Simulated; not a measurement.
# In_Zn (0) in a 54-atom cell of ZnS (F-43m), part 2 of 2

Aim: the structure, spin and electronic states of In_Zn in ZnS (F-43m) with charge 0. The model is a cell of 54 host atoms with 1 Zn taken out and 1 In put in.

Plane-wave PAW DFT, r2SCAN; relaxation and single points of a defect supercell.

So far: Starting point; Geometry, r2SCAN.

## (3) Levels and charges at this geometry

Level of this step: plane-wave PAW DFT, r2SCAN; single point of a neutral defect supercell on the structure relaxed with r2SCAN; PAW set soft_1.

Defect states can disperse in a cell of this size, so the energy is taken again at a 2×2×2 shifted mesh, on the relaxed structure. This run also reports how far each state near the gap is spread, and the spin density at the nuclei.

The sampling is now a 2×2×2 shifted mesh.

Input file q0_M1.point/input.yaml:

```yaml
crystal:
  checkpoint: "../q0_M1.relax.run"
  host: checkpoint
basis:
  ecutwfc: 500
  xc_grid: 2
hamiltonian:
  xc: r2scan
  pseudopotentials: { kind: paw, paw: { folder: soft_1 } }
kpoints:
  mp_grid: { grid: [2, 2, 2], shift: [0.5, 0.5, 0.5] }
magnetization:
  spin_polarized: true
  initial_magnetization: 1
  spin_locking: { lock_magnetization: hard }
scf:
  occupations: { method: fermi_dirac, width: 0.01 }
  max_iter: 60
output:
  forces: true
  eigenvalues: true
  charged_corrections:
    epsilon: 6.09
    static_epsilon: 9.21
    defect_position: [0.666667, 0.333333, 0.666667]
  eigenstates: { localisation: true }
  populations: true
  efg: {}
checkpoint:
  read: "../q0_M1.relax.run"
  write: "../q0_M1.point.run"
  compress: false
  write_wavefunctions: false
  write_every: 100000
```

Command:

```sh
> dft run input.yaml --threads 4 --pin off --max-ram 15073MiB --backend cpu --events-out ev --progress --plain --runs-dir out
```

Numbers of over 12 decimals in the logs are rounded to 6 here.

What it wrote:

```text
[...]
crystal.checkpoint: the structure is that of <dir>, a `relax` run, at its step 5: its result, under r2scan at a charge of 0 e; 54 atoms read, 0 with a starting moment; crystal.structure_sha256 for this input is
In: output.efg is read without spin–orbit coupling, which moves field gradients at and beside such atoms by some per cent and up to a factor of two; PAW files take it under magnetization.noncollinear and magnetization.spin_orbit
[...]
Crystal: 54 atoms, lattice volume = 1057.178 Å³
Basis set: ecut = 500 eV, 26813 PW (Γ), exchange–correlation on 180×180×180 points (8 copies of the dense FFT grid, shifted against one another)
Bands: 298, of which v1, the nominal top of the filled ones, is band 244 counted from 1 (243 counted from 0)
Symmetry: 1 space group operations
[...]
k-points: 4 of 8 (time reversal used)
[...]
Stability of the state it starts from, as read at its close in the collinear treatment: not read, because the mixer in use, unlike msr1, does not test its closes by its own steps (another_mixer); its run was given moments
Starting moments: Σ|m| = 1 μB on 54 of 54 sites; this step starts from the density that it was given
[...]
SCF iter  12: F=-116587.109795 eV  HF=-116587.109795 eV  |F-HF|=3.93e-10  |Δ(HF+E_count)|=   6.78e-9  Δρ=7.44e-7 (↑7.44e-7 ↓7.44e-7)  dr2=1.66e-8  dr2_τ=1.63e-10  dr2_m=2.50e-10  M=1.000 μB ∫|m|=1.125 μB  ethr=8.06e-12  ⟨swp⟩=4.0  Hψ=7050  notcnv=0
SCF 1 converged in 12 iterations: F = -116587.109795 eV  dr2 = 1.66e-8
[...]
this state was not tested for a lower state beside it, because the mixer in use, unlike msr1, does not test its closes by its own steps (another_mixer; see scf.mixing.algorithm and scf.lower_state_search)
SCF converged after 12 iterations
Magnetization: 1.0000 μB (244.0000 up, 243.0000 down)
Absolute magnetization: 1.1091 μB (∫|ρ↑−ρ↓|, with the PAW one-centre terms)
[...]
Per-site moments (μB) at R_I (Å): [(0.00010617, 0.959807), (0.00863656, 0.949190), (4.410416782617015e-5, 0.959520), [... 51 left out ...]
Free energy (F): -116587.109795 eV
[...]
Internal energy: -116587.109795 eV  (E = F + TS)
E sigma→0 (E₀):  -116587.109795 eV
Fermi energy:    8.626194 (↑ 8.792898, ↓ 7.167379) eV
[...]
--- Forces (eV/Å), atoms counted from 1 ---
  atom   1  Zn     0.04401893     0.02858721     0.03117829
  atom   2  S     -0.02780888    -0.02952016    -0.00419358
  [... 19 atoms left out ...]
  atom  22  S     -0.12601148    -0.11080548    -0.12666552
  [... 1 atom left out ...]
  atom  24  S      0.11774583     0.11287635    -0.16547497
  [... 3 atoms left out ...]
  atom  28  S      0.12123473    -0.16573111     0.11721768
  atom  29  Zn    -0.00199641     0.04092617     0.03671014
  [... 10 atoms left out ...]
  atom  40  S     -0.16866407     0.11887231     0.11634647
  atom  41  Zn     0.05098410    -0.00489427     0.04398599
  [... 1 atom left out ...]
  atom  43  Zn     0.02987844     0.02203755     0.00035076
  [... 1 atom left out ...]
  atom  45  Zn     0.04499832     0.03702750    -0.00688049
  [... 1 atom left out ...]
  atom  47  In     0.00605699     0.00869516     0.01435561
  [... 5 atoms left out ...]
  atom  53  Zn     0.01959462     0.01043991     0.00986347
  [... 1 atom left out ...]
  max |Σ_I F_I| component: 1.84e-3 eV/Å
--- PAW observables at the nuclei: V_zz in 10²¹ V/m², potentials from the cell's mean, atoms counted from 1 ---
  [... 42 lines on atoms farther from the defect left out ...]
  atom  22  S  V_zz =    -0.192939   η = 0.1421   by run symmetry: allowed
            electrostatic potential = -1632.980012 V   contact ρ = 19866.899270 e/Å³   contact ρ_s (e/Å³): all electrons +1.325628, valence +1.289829
  [... 2 lines on atoms farther from the defect left out ...]
  atom  24  S  V_zz =    -1.831705   η = 0.1938   by run symmetry: allowed
[...]
atom  28  S  V_zz =    -1.769375   η = 0.2026   by run symmetry: allowed
[...]
atom  29  Zn V_zz =    -0.570096   η = 0.1200   by run symmetry: allowed
[...]
atom  40  S  V_zz =    -1.753309   η = 0.2010   by run symmetry: allowed
[...]
atom  41  Zn V_zz =    -0.608645   η = 0.0422   by run symmetry: allowed
[...]
atom  43  Zn V_zz =    -0.816121   η = 0.2274   by run symmetry: allowed
[...]
atom  45  Zn V_zz =    -0.583971   η = 0.0724   by run symmetry: allowed
[...]
atom  47  In V_zz =    +2.711249   η = 0.0733   by run symmetry: allowed
[...]
atom  53  Zn V_zz =    -0.793164   η = 0.3891   by run symmetry: allowed
[...]
--- Band table (eV; the first three rows and the last of 8) ---
[...]
[... further k-points left out ...]
--- Löwdin populations: 54 sites ---
  site symbol       q [e]    m [muB]
     0     Zn     10.6752     0.0003
     1      S      7.1286     0.0064
  [... 19 atoms left out ...]
    21      S      6.8991     0.0524
  [... 1 atom left out ...]
    23      S      6.9089     0.1304
  [... 3 atoms left out ...]
    27      S      6.9085     0.1276
    28     Zn     10.6733     0.0038
  [... 10 atoms left out ...]
    39      S      6.9085     0.1269
    40     Zn     10.6734     0.0038
  [... 1 atom left out ...]
    42     Zn     10.6690     0.0010
  [... 1 atom left out ...]
    44     Zn     10.6732     0.0039
  [... 1 atom left out ...]
    46     In     12.8455     0.4387
  [... 5 atoms left out ...]
    52     Zn     10.6692     0.0010
  [... 1 atom left out ...]
  spilling = 0.010326 (of n_electrons = 487.000000)
```

The job ended after 7 min (4 threads of Arm Neoverse V2, shared host; peak memory 8.1 GiB).

Under r2SCAN at a 2×2×2 shifted mesh the largest force component on this structure is 0.17 eV/Å, so it isn't at rest in these settings.

From eigenstates.tsv, first k-point; energies on the run's zero. The participation number counts the atoms that a state is spread over, of 54; bands count from 0.

```
spin  band  energy (eV)  occupation  participation  largest share on  share
down   237        5.066        1.00           31.8               S32   0.06
down   238        5.149        1.00           45.8               S20   0.03
down   239        5.245        1.00           42.0               S16   0.04
down   240        5.248        1.00           41.9               S32   0.04
down   241        5.662        1.00           41.0               S16   0.04
down   242        5.664        1.00           40.9               S32   0.04
down   243        8.665        0.00           18.0              In47   0.18
down   244        9.142        0.00           23.2              In47   0.15
down   245        9.625        0.00           43.7              Zn29   0.03
down   246        9.769        0.00           40.4              Zn21   0.07
down   247        9.892        0.00           42.3              In47   0.05
  up   238        5.129        1.00           46.2               S14   0.03
  up   239        5.225        1.00           42.6               S16   0.04
  up   240        5.228        1.00           42.5               S32   0.04
  up   241        5.642        1.00           41.6               S16   0.04
  up   242        5.644        1.00           41.5               S32   0.04
  up   243        8.223        1.00            7.3              In47   0.30
  up   244        8.998        0.00           48.5              In47   0.05
  up   245        9.613        0.00           43.7              Zn29   0.03
  up   246        9.725        0.00           41.3              In47   0.06
  up   247        9.842        0.00           40.9              In47   0.05
  up   248        9.886        0.00           50.3              In47   0.03
```

Under r2SCAN at the first k-point of a 2×2×2 shifted mesh, the highest filled state is spin up, spread over 7 of 54 atoms, and the lowest empty one, 0.44 eV above it, is spin down, spread over 18 of 54 atoms.

Löwdin populations of the atoms near the centre, and their excess over far atoms of the same element, which can also hold differences between inequivalent host sites (the log counts sites from 0):

```csv
atom,distance from the centre (Å),electrons,excess
In47,0.19,12.845,-
S22,2.38,6.899,-0.233
S28,2.60,6.909,-0.224
S40,2.61,6.909,-0.224
S24,2.62,6.909,-0.223
Zn29,3.81,10.673,-0.002
Zn45,3.81,10.673,-0.002
Zn41,3.82,10.673,-0.002
```

The largest moments in the atoms' spheres: In47 0.18, S24 0.10, S28 0.10, S40 0.10, S22 0.05, S32 0.01 μB.

Isotropic hyperfine couplings from the contact spin densities (Fermi contact term with core polarisation, no dipolar part), the largest:

```csv
atom,isotope,distance from the centre (Å),contact spin density (e/Å³),A (MHz)
In47,115In,0.19,62.7,9157.5
S24,33S,2.62,2.36,120.2
S28,33S,2.60,2.34,119.1
S40,33S,2.61,2.33,118.8
S22,33S,2.38,1.33,67.5
S32,33S,5.87,0.330,16.8
S2,33S,5.88,0.328,16.7
S16,33S,5.87,0.321,16.4
Zn9,67Zn,3.88,0.180,7.5
Zn51,67Zn,3.87,0.179,7.4
```

From the caveats of place-levels on the r2SCAN run of this state at a 2×2×2 shifted mesh, each cut to its opening words:

- charge 0 (1 μB): its alignment with the host at atomic sites is doubtful: the mean over the far sites moves by +0.0821 eV from their farther parts to their nearer, more than [...]
- charge 0 (1 μB): flagged: stability check not made

## (4) Results

* charge: 0
* total moment: 1.00 μB, locked in the input
* energy gained in the first finished relaxation of this state as set up: 1.08 eV, from the randomly displaced start
* largest displacement from the ideal sites: 0.28 Å
* neighbours of In47: S 2.56, S 2.56, S 2.56, S 2.57, Zn 3.70, Zn 3.70, Zn 3.71 Å
* move of In47 off its site: 0.19 Å
* highest filled state at the first k-point: spin up, spread over 7 of 54 atoms
* lowest empty state at the first k-point: 0.44 eV above it, spin down, spread over 18 of 54 atoms

In words: At charge 0 the cell relaxes by 1.08 eV from its start (a figure that depends in part on that start) in its first finished relaxation; after the last one (r2SCAN) atoms stand up to 0.28 Å from the ideal sites; at the first k-point the highest filled state is spread over 7 of 54 atoms and the lowest empty one lies 0.44 eV above it. place-levels (r2SCAN) holds charge 0 at 1 μB, and puts (+1/0) at 2.78 eV and (0/−1) at 2.84 eV above the valence top, with a gap of 2.70 eV. The energy fell by 1.076 eV from the randomly displaced start; against the sites as typed, S24 ends farthest off, by 0.28 Å, once the mean shift is taken out. Limits: r2SCAN makes the gap too small and tends to spread out bound carriers; spin–orbit coupling, which can matter with heavy atoms, is left out; force components of up to 0.17 eV/Å remain in a run at the final settings.

[Logs are printed without paths, hosts, clocks, repeated set-up lines and the standing remarks that a program may print on its own settings, such as how far it seeks lower states.]

[Hosts, paths, dates, database ids (printed as entryN), source tags and the programs' standing remarks are cut or masked in the printed files.]

[A defect's name tells the site on which it was built; relaxed atoms can leave that site.]

[For some hosts the program warned that the k-mesh of the response run may be too coarse for force constants and the static dielectric constant; such warnings are not shown here.]
